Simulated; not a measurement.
## Li2TiO3: complex band structure

Aim: the decay constants that govern tunnelling through Li2TiO3.

Program: an electronic-structure code. Level of theory: PBE DFT, plane waves, PAW files, in the first sound run; inputs show where later runs differ. Results are calculated unless marked as measured.

This is a report of a sequence of runs, with most program output left out.

### 1. The structure

Symmetry: Immm, No. 71, orthorhombic system. Conventional cell: a = 2.947 Å, b = 3.987 Å, c = 9.073 Å, α = 90.00°, β = 90.00°, γ = 90.00°. Nearest to Li lie 6 O at 2.00 to 2.22 Å. Ti has 6 O at 1.99 Å nearest. Nearest to O lie 2 Ti at 1.99 Å and 4 Li at 2.13 Å. Nearest to O lie 2 Ti at 1.99 Å and 4 Li at 2.00 to 2.22 Å. Farther neighbours and most contacts between anions are not listed.

### 2. Band edges

The energy window and the wavevectors of the next steps follow from the band edges, so these are searched first, off the mesh as well.

File input.yaml:

```yaml
crystal:
  lattice:
    - [-1.473677, 1.993648, 4.536655]
    - [1.473677, -1.993648, 4.536655]
    - [1.473677, 1.993648, -4.536655]
  atoms:
    - { symbol: Li, position: [0.670004, 0.670004, 0.0] }
    - { symbol: Li, position: [0.329996, 0.329996, 0.0] }
    - { symbol: Ti, position: [0.0, 0.0, 0.0] }
    - { symbol: O, position: [0.5, 0.0, 0.5] }
    - { symbol: O, position: [0.147654, 0.647654, 0.5] }
    - { symbol: O, position: [0.852346, 0.352346, 0.5] }
kpoints:
  mp_grid: { grid: [9, 9, 9] }
  band_path: { path: [VBM, CBM], npoints: 30 }
scf:
  occupations: { method: fixed }
hamiltonian:
  xc: pbe
output:
  eigenvalues: true
```

Started as:

```bash
> dft run input.yaml --threads 2 --pin off --max-ram 4096MiB --backend cpu --events-out ev --progress --plain --runs-dir out
```

It took 19 s on 2 threads of AMD EPYC 7R43, shared host; peak memory 0.44 GiB.

This step gave:

```
free energy         : -4619.6629 eV
Fermi energy        : 6.957 eV
gap on the k-mesh   : 2.119 eV
gap on path         : 2.091 eV, by band count; negative where bands overlap
direct gap on path  : 2.348 eV
edge places on path : 0, 1.934 1/A along the path
```

Electronic bands along the path, in eV, zero at the Fermi level (highest filled level under fixed occupations); v1 is the highest filled band, c1 the lowest empty one:

```csv
point,v4,v3,v2,v1,c1,c2,c3,c4
VBM,-1.47,-1.39,-0.67,0.00,2.35,2.82,3.48,4.74
halfway,-2.60,-1.10,-0.49,-0.41,3.40,3.95,3.97,5.64
CBM,-1.63,-1.33,-1.19,-0.77,2.09,3.09,3.64,4.79
```

The searched edges give 2.09 eV, under the 2.12 eV of the mesh, which misses an edge.

### 3. Decaying states in the gap, plane (001), k-mesh 8×8×8

This step: PBE DFT, plane waves, PAW files; complex bands by layer matching along the plane's normal.

The same crystal is laid in a cell whose first two vectors span the (001) plane (indices of the standard conventional cell, whose axes can be ordered otherwise than in the bulk input). At fixed energy and wavevector in the plane the solver finds all kz, real and complex. A few wavevectors are listed, (0, 0), (-0.5, 0) and (0.5, 0) (two of them one point) in units of the plane's reciprocal vectors; the slowest state needn't be among them.

File input.yaml:

```yaml
crystal:
  lattice:
    - [2.947354, 0.0, 0.0]
    - [0.0, 3.987296, 0.0]
    - [1.473677, 1.993648, 4.536655]
  atoms:
    - { symbol: Li, position: [0.329996, 0.329996, 0.340008] }
    - { symbol: Li, position: [0.670004, 0.670004, 0.659992] }
    - { symbol: Ti, position: [0.0, 0.0, 0.0] }
    - { symbol: O, position: [0.0, 0.5, 0.0] }
    - { symbol: O, position: [0.352346, 0.852346, 0.295308] }
    - { symbol: O, position: [0.647654, 0.147654, 0.704692] }
kpoints:
  mp_grid: { grid: [8, 8, 8] }
scf:
  occupations: { method: fixed }
hamiltonian:
  xc: pbe
output:
  eigenvalues: true
  transmission:
    leads: [[0, 0]]
    kpoints: [[0.0, 0.0], [-0.5, 0.0], [0.5, 0.0]]
    e_range: [-1.0, 3.09]
    de: 0.07
```

It took 24 s on 2 threads; peak memory 0.42 GiB.

Numbers from this step:

* Fermi energy: 6.958 eV
* gap on the k-mesh: 2.091 eV
* level to which the leads are filled: 1.045 eV from the Fermi level
* decay constant at the filling level, zone centre: 0.3482 Å⁻¹
* decay constant at the filling level, slowest listed point: 0.3482 Å⁻¹

K parallel (0, 0); values up to 1.5 1/Å, a degenerate pair printed once or twice; energies at which all values exceed this have no row. Im kz of the slowest decaying states against energy, zero at the highest filled level on the SCF mesh:

```
energy (eV)  decay 1 (Å⁻¹)  decay 2 (Å⁻¹)  decay 3 (Å⁻¹)  decay 4 (Å⁻¹)
    -1.0000          0.277          0.345          0.999           1.38
    -0.7200          0.130          0.347          0.404            0.9
    -0.5100          0.434          0.470          0.785           1.35
    -0.2300         0.0488         0.0998          0.461          0.574
    -0.0200          0.167          0.288          0.342          0.475
     0.2600          0.241          0.487          0.487          0.523
     0.4700          0.280          0.490          0.562          0.571
     0.7500          0.319          0.489          0.612          0.639
     1.0300          0.348          0.480          0.642          0.700
     1.2400          0.366          0.467          0.659          0.738
     1.5200          0.384          0.440          0.677          0.779
     1.7300          0.394          0.408          0.687          0.803
     2.0100          0.338          0.404          0.697          0.826
     2.2200          0.231          0.407          0.702          0.835
     2.5000          0.402          0.705          0.827           1.06
     2.7800          0.350          0.706          0.721          0.783
     2.9900          0.439          0.704          0.711           1.03
```

K parallel (-0.5, 0); values up to 1.5 1/Å, a degenerate pair printed once or twice; energies at which all values exceed this have no row. The Im kz of the slowest decaying states by energy, zero at the highest filled level on the SCF mesh:

```
energy (eV)  decay 1 (Å⁻¹)  decay 2 (Å⁻¹)  decay 3 (Å⁻¹)  decay 4 (Å⁻¹)
      -1.00          0.458          0.489          0.612              -
      -0.79          0.555          0.827              -              -
      -0.58          0.333          0.596          0.914              -
      -0.37          0.415          0.621          0.965              -
      -0.16          0.467          0.637           1.00              -
      -0.02          0.495          0.643           1.02              -
       0.19          0.528          0.647           1.05              -
       0.40          0.555          0.645           1.07              -
       0.61          0.577          0.637           1.09              -
       0.82          0.594          0.625           1.11              -
       1.03          0.606          0.608           1.12              -
       1.24          0.580          0.619           1.14              -
       1.45          0.544          0.627           1.15              -
       1.66          0.493          0.633           1.16              -
       1.87          0.411          0.636           1.17              -
       2.08          0.132          0.637           1.18              -
       2.22          0.304          0.637           1.19              -
       2.43          0.390          0.634           1.19           1.48
       2.64          0.404          0.629           1.19           1.45
       2.85          0.370          0.621           1.19           1.42
       3.06         0.0582          0.610           1.18           1.38
```

K parallel (0.5, 0); values up to 1.5 1/Å, a degenerate pair printed once or twice; energies at which all values exceed this have no row. Table of Im kz of the slowest decaying states by energy, zero at the highest filled level on the SCF mesh:

```csv
energy (eV),decay 1 (Å⁻¹),decay 2 (Å⁻¹),decay 3 (Å⁻¹),decay 4 (Å⁻¹)
-1.0000,0.458,0.489,0.612,-
-0.7200,0.211,0.571,0.863,-
-0.5100,0.366,0.606,0.933,-
-0.2300,0.452,0.633,0.990,-
-0.0200,0.495,0.643,1.02,-
0.2600,0.538,0.647,1.06,-
0.4700,0.563,0.643,1.08,-
0.7500,0.589,0.629,1.10,-
1.0300,0.606,0.608,1.12,-
1.2400,0.580,0.619,1.14,-
1.5200,0.529,0.629,1.15,-
1.7300,0.471,0.634,1.17,-
2.0100,0.299,0.637,1.18,-
2.2200,0.304,0.637,1.19,-
2.5000,0.400,0.632,1.19,1.47
2.7800,0.388,0.624,1.19,1.43
2.9900,0.281,0.614,1.18,1.39
```

At the listed wavevectors the last open channel is at -0.30 eV and the next at +2.36 eV on the grid, wider than the gap, since narrow bands can fall between grid energies. At +1.03 eV, the grid energy nearest the filling level (the middle of the gap on the SCF mesh), the slowest state at the listed wavevectors decays with κ = 0.348 Å⁻¹, its amplitude falling by e over 2.9 Å. Through 1 nm of this crystal that state's transmission falls by exp(−2 × 0.348 Å⁻¹ × 10 Å) = 9.5e-4.

### 4. Decay over the two-dimensional zone

The listed points could miss the slowest state, so one energy near mid-gap is solved on a mesh of 24×18.

input.yaml, as its differences from that of step 3:

```diff
@@ -20,6 +20,2 @@
   eigenvalues: true
-  transmission:
-    leads: [[0, 0]]
-    kpoints: [[0.0, 0.0], [-0.5, 0.0], [0.5, 0.0]]
-    e_range: [-1.0, 3.09]
-    de: 0.07
+  transmission: { leads: [[0, 0]], kmesh: [24, 18], e_range: [1.05, 1.06], de: 0.05 }
```

The job ended after 53 s (2 threads; peak memory 0.44 GiB).

This step gave:

```yaml
least_decay_constant_on_the_mesh: 0.3501 Å⁻¹
```

Slowest decay constant (1/Å; 0 where a channel is open) over k1 and k2. At 1.0500 eV from the Fermi level.

Ten even steps from '_' (0.350) to '@' (0.749):
```
######++====**++**##@@@@##@@@@##**++**====++####
**####====--==****##@@##**##@@##****==--====####
**##**====--==++######++++++######++==--====**##
******======--====****======****====--======****
******======--------------------------======****
******++======--::::::......::::::--======++****
****##++======--::....______....::--======++##**
****##++======--::..__________..::--======++##**
******++======--::..__________..::--======++****
****##++======--::..__________..::--======++##**
****##++======--::....______....::--======++##**
******++======--::::::......::::::--======++****
******======--------------------------======****
******======--====****======****====--======****
**##**====--==++######++++++######++==--====**##
**####====--==****##@@##**##@@##****==--====####
######++====**++**##@@@@##@@@@##**++**====++####
##%%%%++====++++**##@@@@%%@@@@##**++++====++%%%%
```
Columns: k1 (b1) from -0.5 to 0.458; rows upwards: k2 (b2) from -0.5 to 0.444.

The least value on the mesh is 0.350 Å⁻¹ at +1.05 eV. At that energy the listed points give about 0.350 Å⁻¹ by interpolation, so the mesh holds no clearly slower state.

### 5. Decaying states in the gap, plane (010), k-mesh 11×11×11

The same for the (010) plane, at (0, 0), (-0.5, -0.5) and (0.5, 0), to see how the decay depends on direction.

File input.yaml:

```yaml
crystal:
  lattice:
    - [9.07331, 0.0, 0.0]
    - [0.0, 2.947354, 0.0]
    - [4.536655, 1.473677, 1.993648]
  atoms:
    - { symbol: Li, position: [0.329996, 0.0, 0.0] }
    - { symbol: Li, position: [0.670004, 0.0, 0.0] }
    - { symbol: Ti, position: [0.0, 0.0, 0.0] }
    - { symbol: O, position: [0.5, 0.5, 0.0] }
    - { symbol: O, position: [0.852346, 0.5, 0.0] }
    - { symbol: O, position: [0.147654, 0.5, 0.0] }
kpoints:
  mp_grid: { grid: [11, 11, 11] }
scf:
  occupations: { method: fixed }
hamiltonian:
  xc: pbe
output:
  eigenvalues: true
  transmission:
    leads: [[0, 0]]
    kpoints: [[0.0, 0.0], [-0.5, -0.5], [0.5, 0.0]]
    e_range: [-1.0, 3.09]
    de: 0.08
```

It took 2 min on 2 threads; peak memory 0.77 GiB; 2.5 min of CPU time.

Numbers from this step:

```
free energy                                               : -4619.6630 eV
gap on the k-mesh                                         : 2.109 eV
level to which the leads are filled                       : 1.055 eV from the Fermi level
decay constant at the filling level, zone centre          : 0.2586 Å⁻¹
decay constant at the filling level, slowest listed point : 0.2586 Å⁻¹
```

K parallel (0, 0); values up to 1.5 1/Å, a degenerate pair printed once or twice; energies at which all values exceed this have no row. Im kz of the slowest decaying states against energy, zero at the highest filled level on the SCF mesh:

```
energy (eV)  decay 1 (Å⁻¹)  decay 2 (Å⁻¹)  decay 3 (Å⁻¹)  decay 4 (Å⁻¹)
    -1.0000          0.207          0.868           1.05           1.15
    -0.7600          0.878          0.968           1.08           1.14
    -0.5200          0.106          0.889           1.11           1.12
    -0.2800          0.164          0.898           1.10           1.13
    -0.0400         0.0532          0.128          0.201          0.297
     0.2800          0.191          0.231          0.231          0.233
     0.5200          0.220          0.251          0.289          0.290
     0.7600          0.240          0.264          0.322          0.323
     1.0000          0.255          0.273          0.340          0.341
     1.2400          0.265          0.279          0.346          0.348
     1.4800          0.271          0.282          0.344          0.345
     1.7200          0.273          0.281          0.332          0.334
     1.9600          0.270          0.272          0.312          0.313
     2.2800          0.190          0.254          0.265          0.267
     2.5200          0.207          0.210          0.210          0.341
     2.7600         0.0943         0.0992          0.297          0.308
     3.0000          0.291          0.334          0.362          0.469
```

K parallel (-0.5, -0.5); values up to 1.5 1/Å, a degenerate pair printed once or twice; energies at which all values exceed this have no row. The Im kz of the slowest decaying states by energy, zero at the highest filled level on the SCF mesh:

```
energy (eV)  decay 1 (Å⁻¹)  decay 2 (Å⁻¹)  decay 3 (Å⁻¹)  decay 4 (Å⁻¹)
      -1.00          0.117          0.156          0.395          0.409
      -0.84          0.185          0.487          0.501           1.13
      -0.68          0.125          0.208          0.541          0.568
      -0.52          0.192          0.227          0.578          0.621
      -0.36          0.231          0.243          0.603          0.665
      -0.20          0.149          0.256          0.257          0.621
      -0.04          0.237          0.268          0.275          0.633
       0.12          0.278          0.287          0.296          0.640
       0.28          0.286          0.295          0.342          0.644
       0.44          0.294          0.300          0.381          0.645
       0.60          0.300          0.300          0.414          0.642
       0.76          0.298          0.305          0.444          0.637
       0.92          0.292          0.309          0.471          0.629
       1.16          0.276          0.313          0.507          0.613
       1.32          0.261          0.315          0.529          0.599
       1.48          0.240          0.316          0.550          0.583
       1.64          0.214          0.316          0.564          0.569
       1.80          0.177          0.315          0.542          0.587
       1.96          0.123          0.313          0.517          0.605
       2.12          0.310          0.488          0.622          0.976
       2.28          0.306          0.454          0.638          0.990
       2.44          0.301          0.414          0.653           1.00
       2.60          0.295          0.366          0.669           1.02
       2.76          0.288          0.306          0.683           1.04
       2.92          0.223          0.278          0.698           1.06
       3.08         0.0417          0.266          0.712           1.05
```

K parallel (0.5, 0); values up to 1.5 1/Å, a degenerate pair printed once or twice; energies at which all values exceed this have no row. Im kz of the slowest decaying states against energy, zero at the highest filled level on the SCF mesh:

```
energy (eV)  decay 1 (Å⁻¹)  decay 2 (Å⁻¹)  decay 3 (Å⁻¹)  decay 4 (Å⁻¹)
    -1.0000         0.0314          0.134          0.236          0.898
    -0.7600          0.109          0.237          0.870           1.10
    -0.5200          0.555          0.816           1.08           1.25
    -0.2800          0.118          0.750           1.06           1.29
    -0.0400          0.159          0.175          0.793           1.03
     0.2800          0.218          0.232          0.320          0.834
     0.5200          0.239          0.290          0.392          0.857
     0.7600          0.255          0.323          0.448          0.876
     1.0000          0.266          0.340          0.495          0.893
     1.2400          0.274          0.347          0.536          0.864
     1.4800          0.278          0.344          0.573          0.822
     1.7200          0.278          0.333          0.606          0.776
     1.9600          0.273          0.312          0.637          0.728
     2.2800          0.248          0.266          0.661          0.677
     2.5200         0.0330          0.209          0.602          0.714
     2.7600         0.0968          0.366          0.482          0.531
     3.0000          0.313          0.403          0.684          0.894
```

At the listed wavevectors the last open channel is at -0.04 eV and the next at +2.12 eV on the grid. At +1.08 eV, the grid energy nearest the filling level (the middle of the gap on the SCF mesh), the slowest state at the listed wavevectors decays with κ = 0.259 Å⁻¹, its amplitude falling by e over 3.9 Å; the first such run, plane (001), gave 0.348 Å⁻¹.

### 6. What came out

| Item | Value |
| --- | --- |
| band gap | 2.09 eV |
| least decay constant at mid-gap, normal to (001) | 0.348 Å⁻¹ |
| least decay constant at mid-gap, normal to (010) | 0.259 Å⁻¹ |
| least decay constant on a mesh, normal to (001) | 0.350 Å⁻¹ |

With PBE, the slowest decay at the wavevectors tried is κ = 0.259 Å⁻¹, normal to (010). Through such a film the transmission near mid-gap falls as exp(−2κd), a factor of ten every 4.5 Å. The decay depends on direction: 1.3 times faster normal to (001). A free electron under a barrier of half the gap would need a mass of 0.24 mₑ to decay at this rate. A semilocal functional narrows gaps, so real decay constants are likely larger.

[Logs are printed without paths, hosts, clocks, repeated set-up lines and the standing remarks that a program may print on its own settings, such as how far it seeks lower states.]

[Hosts, paths, dates, database ids (printed as entryN), source tags and the programs' standing remarks are cut or masked in the printed files.]
